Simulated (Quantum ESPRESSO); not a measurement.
## Ca2Si: electronic free energy of the static lattice less the lowest against volume, fitted and tested on a withheld row

System: Ca2Si, 2 Ca and 1 Si in the cell, space group Fm-3m. From the study “Ca2Si (Fm-3m): a mode Grüneisen parameter, worked out”.

Method: DFT LDA, scalar-relativistic, plane waves, JTH PAW pseudopotentials (Quantum ESPRESSO 7.5). Settings shared by all rows: cutoff 50 Ry, 8×8×8 k-mesh, fixed occupations, SCF threshold 1.00e-12 Ry.

Each row is one run; the cell is scaled evenly and the fractional positions agree within 0.0002.

Results; the value marked ? is withheld (times on 4 MPI ranks of Arm Neoverse V1, shared host):

```tsv
volume (Å³/atom)	electronic free energy of the static lattice less the lowest (meV/atom)	time
26.884	15.10	27 s
27.742	?	29 s
28.6	0.00	28 s
29.458	3.14	26 s
30.316	12.11	27 s
```

What electronic free energy of the static lattice less the lowest should the row at volume = 27.742 Å³/atom hold? Fit a suitable law to the other rows.

**Law.** Energy against volume follows the Birch–Murnaghan form, which is a polynomial in the Eulerian strain: second order (which fixes B′ at 4), a parabola in t = (V/28.6)^(−2/3) − 1. In symbols, E = c0 + c1 t + c2 t², with electronic free energy of the static lattice less the lowest in meV/atom.

**Fit.** Least squares on 4 rows gives c0 = -0.0014701, c1 = 3.4563 and c2 = 8433.14.

```tsv
volume (Å³/atom)	t	computed	fit	computed − fit
26.884	0.042113	15.10	15.100	0.000
28.6	0	0.00	-0.001	0.001
29.458	-0.019513	3.14	3.142	-0.002
30.316	-0.038101	12.11	12.109	0.001
```

The slope vanishes at t = -2.05e-4, so the minimum lies at V = 28.6 × (1 + t)^(−3/2) = 28.61 Å³/atom. There B = V d²E/dV² = (4/9)(1 + t)² (d²E/dt²) / V = 42 GPa.

**Prediction.** At volume = 27.742 Å³/atom, t = 0.020514, so the law predicts 3.618 meV/atom. The computed value is 3.64 meV/atom, 0.022 above the prediction. The row lies between fitted rows, so this is an interpolation.

[Host names and launcher messages were left out of these logs when they were recorded.]

[Logs are printed without paths, hosts, clocks, repeated set-up lines and the standing remarks that a program may print on its own settings, such as how far it seeks lower states.]

[Hosts, paths, dates, database ids (printed as entryN), source tags and the programs' standing remarks are cut or masked in the printed files.]
